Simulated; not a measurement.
# SrAl2S4 (Cccm):V_S (site 2), thermodynamic levels from a 56-atom cell

Charge states of V_S (site 2) in SrAl2S4 (Cccm), set against the band edges. Model: a cell of 56 host atoms with 1 S taken out.

Program: an electronic-structure code. Level of theory: place-levels on PBEsol runs: charge-transition levels and formation energies with image-charge correction and potential alignment at the atomic sites. Results are calculated unless marked as measured.

Report form: the programs' logs are mostly left out.

## (1) Set-up

The cell holds 55 atoms: 8 Sr, 16 Al and 31 S. Cell: a = 14.695 Å, b = 11.978 Å, c = 11.937 Å, α = 75.8°, β = 52.2°, γ = 52.0°. It derives from SrAl2S4 (space group Cccm). Nearest the centre at fractional (0.417, 0.417, 0.833): Al12 at 2.27 Å, Al14 at 2.27 Å, Sr6 at 3.11 Å, Sr8 at 3.11 Å, S48 at 3.44 Å, S52 at 3.45 Å, S49 at 3.45 Å, S30 at 3.75 Å.

Screening for the image-charge correction: ε∞ = (5.15, 4.65, 4.64), ε0 = (9.32, 8.46, 7.92), from a response run on this crystal (DFPT, PBEsol) at that run's own cell.

The cell's shortest repeat is 11.8 Å.

## (2) What was run first

Levels follow from differences of total energies between charge states, each relaxed by itself.

Each atom starts 0.05 Å or so off its site in a random direction: a symmetric start keeps its symmetry, and would miss off-centre moves and Jahn–Teller distortions. Forces are taken at one point at (¼, ¼, ¼). The cell holds 1 electron more than the neutral one, with a uniform background that keeps it neutral on the whole. The electron count is odd, so at least one spin is unpaired; this run locks the moment at 1 μB.

The sampling was tested on the host first: at the k-points planned (1x1x1 shifted 0.25 0.25 0.25) its energy lies 0.001 eV an atom from the dense-mesh value, under the bound of 0.02 eV set for this test; that bounds the host's error, not the defect's.

One of the inputs; charge, spin and start change from state to state.

Contents of qm1_M1.relax/input.yaml:

```yaml
crystal:
  lattice:
    - [0.0, 10.36681709, 10.41477452]
    - [5.91708563, 0.0, 10.41477452]
    - [5.91708563, 10.36681709, 0.0]
  atoms:
    - { symbol: Sr, position: [0.375, 0.875, 0.125] }
    - { symbol: Sr, position: [0.375, 0.875, 0.625] }
[... 3 atom lines left out ...]
    - { symbol: Sr, position: [0.125, 0.625, 0.875] }
    - { symbol: Sr, position: [0.625, 0.125, 0.375] }
    - { symbol: Sr, position: [0.625, 0.125, 0.875] }
    - { symbol: Al, position: [0.11860939, 0.88139061, 0.11981368] }
[... 2 atom lines left out ...]
    - { symbol: Al, position: [0.61860939, 0.38139061, 0.61981368] }
[... 1 atom line left out ...]
    - { symbol: Al, position: [0.38139061, 0.61860939, 0.88018632] }
    - { symbol: Al, position: [0.88139061, 0.11860939, 0.38018632] }
[... 2 atom lines left out ...]
    - { symbol: Al, position: [0.36981368, 0.13018632, 0.86860939] }
[... 2 atom lines left out ...]
    - { symbol: Al, position: [0.13018632, 0.36981368, 0.13139061] }
[... 3 atom lines left out ...]
    - { symbol: S, position: [0.32363615, 0.67636385, 0.09106717] }
    - { symbol: S, position: [0.32363615, 0.67636385, 0.59106717] }
[... 1 atom line left out ...]
    - { symbol: S, position: [0.82363615, 0.17636385, 0.59106717] }
[... 1 atom line left out ...]
    - { symbol: S, position: [0.17636385, 0.82363615, 0.90893283] }
    - { symbol: S, position: [0.67636385, 0.32363615, 0.40893283] }
    - { symbol: S, position: [0.67636385, 0.32363615, 0.90893283] }
    - { symbol: S, position: [0.34106717, 0.15893283, 0.07363615] }
[... 4 atom lines left out ...]
    - { symbol: S, position: [0.15893283, 0.34106717, 0.92636385] }
[... 9 atom lines left out ...]
    - { symbol: S, position: [0.58256904, 0.58256904, 0.66743096] }
    - { symbol: S, position: [0.08256904, 0.58256904, 0.16743096] }
[... 2 atom lines left out ...]
    - { symbol: S, position: [0.58256904, 0.08256904, 0.66743096] }
[... 2 atom lines left out ...]
    - { symbol: S, position: [0.91743096, 0.91743096, 0.83256904] }
  host:
    repeats: [1, 1, 1]
    atoms:
      - { symbol: Sr, position: [0.375, 0.875, 0.125] }
      - { symbol: Sr, position: [0.375, 0.875, 0.625] }
      # ... 54 more atoms of the perfect host
total_charge: -1
basis:
  ecutwfc: 420
  xc_grid: 2
hamiltonian:
  xc: pbesol
kpoints:
  mp_grid: { grid: [1, 1, 1], shift: [0.25, 0.25, 0.25] }
magnetization:
  spin_polarized: true
  initial_magnetization: 1
  spin_locking: { lock_magnetization: hard }
scf:
  occupations: { method: fixed }
  max_iter: 80
output:
  forces: true
  charged_corrections:
    epsilon: [5.15, 4.65, 4.64]
    static_epsilon: [9.32, 8.46, 7.92]
    defect_position: [0.417431, 0.417431, 0.832569]
relax:
  f_tol: 0.02
  max_steps: 80
  random_displacement: { amplitude: 0.05, seed: 1852 }
checkpoint:
  write: "../qm1_M1.relax.run"
  compress: false
  write_wavefunctions: true
  write_every: 100000
```

On the command line:

```sh
dft run input.yaml --threads 4 --pin off --max-ram 7536MiB --backend cpu --events-out ev --progress --plain --runs-dir out
```

The relaxed structure is kept and the sampling changed to a 2×2×2 shifted mesh.

The run of this state that the levels use, under PBEsol:

Contents of qm1_M1.point/input.yaml:

```yaml
crystal:
  checkpoint: "../qm1_M1.relax.run"
  host: checkpoint
total_charge: -1
basis:
  ecutwfc: 420
  xc_grid: 2
hamiltonian:
  xc: pbesol
kpoints:
  mp_grid: { grid: [2, 2, 2], shift: [0.5, 0.5, 0.5] }
magnetization:
  spin_polarized: true
  initial_magnetization: 1
  spin_locking: { lock_magnetization: hard }
scf:
  occupations: { method: fermi_dirac, width: 0.01 }
  max_iter: 80
output:
  forces: true
  eigenvalues: true
  charged_corrections:
    epsilon: [5.15, 4.65, 4.64]
    static_epsilon: [9.32, 8.46, 7.92]
    defect_position: [0.417431, 0.417431, 0.832569]
  eigenstates: { localisation: true }
  populations: true
  efg: {}
checkpoint:
  read: "../qm1_M1.relax.run"
  write: "../qm1_M1.point.run"
  compress: false
  write_wavefunctions: false
  write_every: 100000
```

Relaxations under PBEsol at one point at (¼, ¼, ¼); times on 4 threads of Arm Neoverse V1, shared host:

| charge | moment (μB) | occupations | outcome | steps | largest displacement against the far atoms (Å) | time |
| --- | --- | --- | --- | --- | --- | --- |
| −1 | 1 | fixed | converged | 9 | 0.38 | 3.6 min |
| 0 | 0 | fixed | converged | 6 | 0.18 | 70 s |
| +1 | 1 | fixed | converged | 6 | 0.16 | 2.5 min |
| +2 | 0 | fixed | converged | 11 | 1.19 | 2 min |

Single points under PBEsol at a 2×2×2 shifted mesh; times on 4 threads of Arm Neoverse V1, shared host:

| charge | moment (μB) | occupations | outcome | time |
| --- | --- | --- | --- | --- |
| −1 | 1 | fermi-dirac | converged | 3 min |
| 0 | 0 | fermi-dirac | converged | 90 s |
| +1 | 1 | fermi-dirac | converged | 3.2 min |
| +2 | 0 | fermi-dirac | converged | 84 s |

Distances (Å) from the ideal centre to the nearest atoms after relaxation with PBEsol:

| charge | moment (μB) | 1. | 2. | 3. | 4. | 5. | 6. |
| --- | --- | --- | --- | --- | --- | --- | --- |
| −1 | 1 | Al 1.94 | Al 1.96 | Sr 3.12 | Sr 3.13 | S 3.31 | S 3.42 |
| 0 | 0 | Al 2.10 | Al 2.10 | Sr 3.18 | Sr 3.18 | S 3.41 | S 3.42 |
| +1 | 1 | Al 2.38 | Al 2.39 | Sr 3.25 | Sr 3.25 | S 3.40 | S 3.41 |
| +2 | 0 | Sr 3.25 | Sr 3.25 | Al 3.39 | Al 3.39 | S 3.47 | S 3.47 |

## (3) place-levels, PBEsol

A charged cell interacts with its images and the background, and its potential has another zero than the host's. place-levels removes the first by a point-charge model, screened by the static dielectric constant since the ions have relaxed around the charge, and the second by comparing potentials at atoms far from the defect.

The host is a run of the defect-free crystal in the same cutoffs, grids and k-points, so that basis and sampling errors cancel in part in the differences. Its band edges come from a run of the primitive cell that searches the zone for them. The host is run in a cell of 28 atoms on a matching mesh. Chemical potentials are energies per atom of S (S12 rings, Pnnm, not the stable S8 form), run with the same functional and cutoff.

Contents of levels.point.yaml:

```yaml
host:
  run: host.point.run
  levels_from: { run: edges.point.run }
states: [qm1_M1.point.run, q0.point.run, qp1_M1.point.run, qp2.point.run]
geometry_from:
  qm1_M1.point.run: qm1_M1.relax.run
  q0.point.run: q0.relax.run
  qp1_M1.point.run: qp1_M1.relax.run
  qp2.point.run: qp2.relax.run
  host.point.run: host.relax.run
chemical_potentials:
  S:
    energy: -884.879081
    dataset: "<sha256 of the dataset>"
epsilon: [5.15, 4.65, 4.64]
static_epsilon: [9.32, 8.46, 7.92]
vertical:
  - { from: qm1_M1.point.run, to: qm1_M1.point_neutral.run }
  - { from: qp1_M1.point.run, to: qp1_M1.point_neutral.run }
  - { from: qp2.point.run, to: qp2.point_neutral.run }
```

On the command line:

```sh
dft place-levels levels.point.yaml -- --threads 4 --pin off --max-ram 7536MiB
```

Run time: 0.51 s. Hardware: 4 threads of Arm Neoverse V1, shared host.

Levels between the charges placed, in eV above the valence top:

|  | gap (eV) | (+2/+1) | (+1/0) | (0/−1) |
| --- | --- | --- | --- | --- |
| PBEsol | 3.80 | 1.49 | 1.08 | 3.47 |

Corrections by state:

| charge | moment (μB) | image terms and alignment (eV) | band filling (eV) | ε used | over the lowest of its charge, as the program ranks them, band filling apart (eV) |
| --- | --- | --- | --- | --- | --- |
| +2 | 0.0 | 0.362 | - | principal values (7.92, 8.46, 9.32) | 0.000 |
| +1 | 1.0 | 0.052 | - | principal values (7.92, 8.46, 9.32) | 0.000 |
| 0 | 0.0 | 0.000 | - | - | 0.000 |
| −1 | 1.0 | 0.365 | - | principal values (7.92, 8.46, 9.32) | 0.000 |

The charged structures listed were also run neutral, and place-levels reads from each pair, by the potential or the spins, how wide the charge is by which they differ; that can be the carrier of either run.

| charge | rms radius (Å) | spread where it is widest against the cell (Å) | wide from (Å) | reading |
| --- | --- | --- | --- | --- |
| +2 | 4.3 | 2.58 | 1.60 | wide |
| +1 | 2.0 | 1.24 | 1.60 | narrow |
| −1 | 3.7 | 2.37 | 1.60 | wide |

The neutral runs of these pairs need not share the spin of the lowest neutral state, and very wide values only mean spread over the cell.

From the program's caveats on the states, each cut to its opening words:

- charge +2: it parts from the run at its places by a charge that spreads by about 2.6 Å along one vector (1.6 Å or more is wide), by its potential at epsilon [5.15, 4.65, [...]
- charge +2: its alignment with the host at atomic sites is doubtful: the mean over the far sites moves by -0.2041 eV from their farther parts to their nearer, more than [...]
- charge +1 (1 μB): its displacements don't fall off away from the defect: farther atoms stand 0.028 Å off the host's places
- charge 0: its displacements don't fall off away from the defect: farther atoms stand 0.016 Å off the host's places
- charge −1 (1 μB): it parts from the run at its places by a charge that spreads by about 2.4 Å along one vector (1.6 Å or more is wide), by its potential at epsilon [5.15, 4.65, [...]
- charge −1 (1 μB): its displacements don't fall off away from the defect: farther atoms stand 0.014 Å off the host's places

Chemical potentials of the elements' reference phases, run alike. Formation energies (elemental references), with the Fermi level at the valence top and at the conduction bottom (gap 3.80 eV):

| charge | at valence top (eV) | at conduction bottom (eV) | correction included (eV) |
| --- | --- | --- | --- |
| +2 | 1.00 | 8.60 | 0.36 |
| +1 | 2.49 | 6.29 | 0.05 |
| 0 | 3.57 | 3.57 | 0.00 |
| −1 | 7.04 | 3.24 | 0.37 |

| Fermi level (eV) | lowest formation energy (eV) |
| --- | --- |
| 0.00 | 1.00 |
| 0.35 | 1.69 |
| 0.69 | 2.38 |
| 1.04 | 3.07 |
| 1.38 | 3.57 |
| 1.73 | 3.57 |
| 2.07 | 3.57 |
| 2.42 | 3.57 |
| 2.76 | 3.57 |
| 3.11 | 3.57 |
| 3.45 | 3.57 |
| 3.80 | 3.24 |

## (4) Effect of the sampling

The relaxations' own energies give the levels at their sampling, for comparison.

Contents of levels.relax_mesh.yaml:

```yaml
host:
  run: host.relax.run
  levels_from: { run: edges.relax.run }
states: [qm1_M1.relax.run, q0.relax.run, qp1_M1.relax.run, qp2.relax.run]
chemical_potentials:
  S:
    energy: -884.879081
    dataset: "<sha256 of the dataset>"
```

On the command line:

```sh
dft place-levels levels.relax_mesh.yaml -- --threads 4 --pin off --max-ram 7536MiB
```

Wall time 0.17 s (4 threads).

Levels between neighbouring charges, in eV above the valence top:

|  | gap (eV) | (+2/+1) | (+1/0) | (0/−1) |
| --- | --- | --- | --- | --- |
| one point at (¼, ¼, ¼) | 3.80 | 1.49 | 1.05 | 3.47 |
| a 2×2×2 shifted mesh | 3.80 | 1.49 | 1.08 | 3.47 |

Going from one point at (¼, ¼, ¼) to a 2×2×2 shifted mesh moves the levels that carry no band-filling term by up to 0.02 eV and formation energies against the elements by up to 0.02 eV.

## (5) Another choice

In this try the input is made faulty on purpose, to show what that does.

Another version of the file is tried.

levels.try0.yaml is levels.point.yaml with these lines changed:

```diff
-  S:
-    energy: -884.879081
-    dataset: "<sha256 of the dataset>"
+  S: -884.879081
```

On the command line:

```sh
dft place-levels levels.try0.yaml -- --threads 4 --pin off --max-ram 7536MiB
```

Elapsed: 0.01 s, on 4 threads of Arm Neoverse V1, shared host.

The change: chemical potentials as bare numbers.

The command refused this file.

## (6) Outcome

```json
{"gap of the host": "3.80 eV (PBEsol)", "level (plus 2/plus 1)": "1.49 eV above the valence top, not a change between lowest states", "level (plus 1/0)": "1.08 eV above the valence top, not a change between lowest states", "level (0/minus 1)": "3.47 eV above the valence top", "level (plus 2/0)": "1.29 eV above the valence top", "lowest of the charges placed, just above the valence top (0.02 eV)": "+2", "lowest of the charges placed, just below the conduction bottom (0.02 eV)": "−1", "lowest formation energy at mid-gap of the charges run, elemental references": "3.57 eV"}
```

In words: Of the charges placed (−1, 0, +1 and +2), the lowest changes at 1.29 eV (+2/0) and 3.47 eV (0/−1) above the valence top, in a gap of 3.80 eV. (0/−1) lies nearer to a band edge than the share of the finite-size correction in it (0.37 eV), and that correction holds for a localised charge alone. (+2/0) passes over charge +1, which lies 0.21 eV above the two there; a lower structure or spin state of it, if missed, would change that. Charges above +2 and below −1 were not placed, so these runs say nothing of levels that involve them. States placed: +2 at 0 μB; +1 at 1 μB; 0 at 0 μB; −1 at 1 μB. Other spin states or structures, where not listed, weren't placed. Going from one point at (¼, ¼, ¼) to a 2×2×2 shifted mesh moves the levels that carry no band-filling term by up to 0.02 eV and formation energies against the elements by up to 0.02 eV. The program doubts the alignment of potentials for at least one state, a sign that the cell is small. What this leaves open: PBEsol makes the gap too small and tends to spread out bound carriers.

[Logs are printed without paths, hosts, clocks, repeated set-up lines and the standing remarks that a program may print on its own settings, such as how far it seeks lower states.]

[Hosts, paths, dates, database ids (printed as entryN), source tags and the programs' standing remarks are cut or masked in the printed files.]

[Where a table of states has a column of steps, it counts the stored structures, which are thinned; the runs took as many ionic steps or more.]

[A defect's name tells the site on which it was built; relaxed atoms can leave that site.]

[For some hosts the program warned that the k-mesh of the response run may be too coarse for force constants and the static dielectric constant; such warnings are not shown here.]
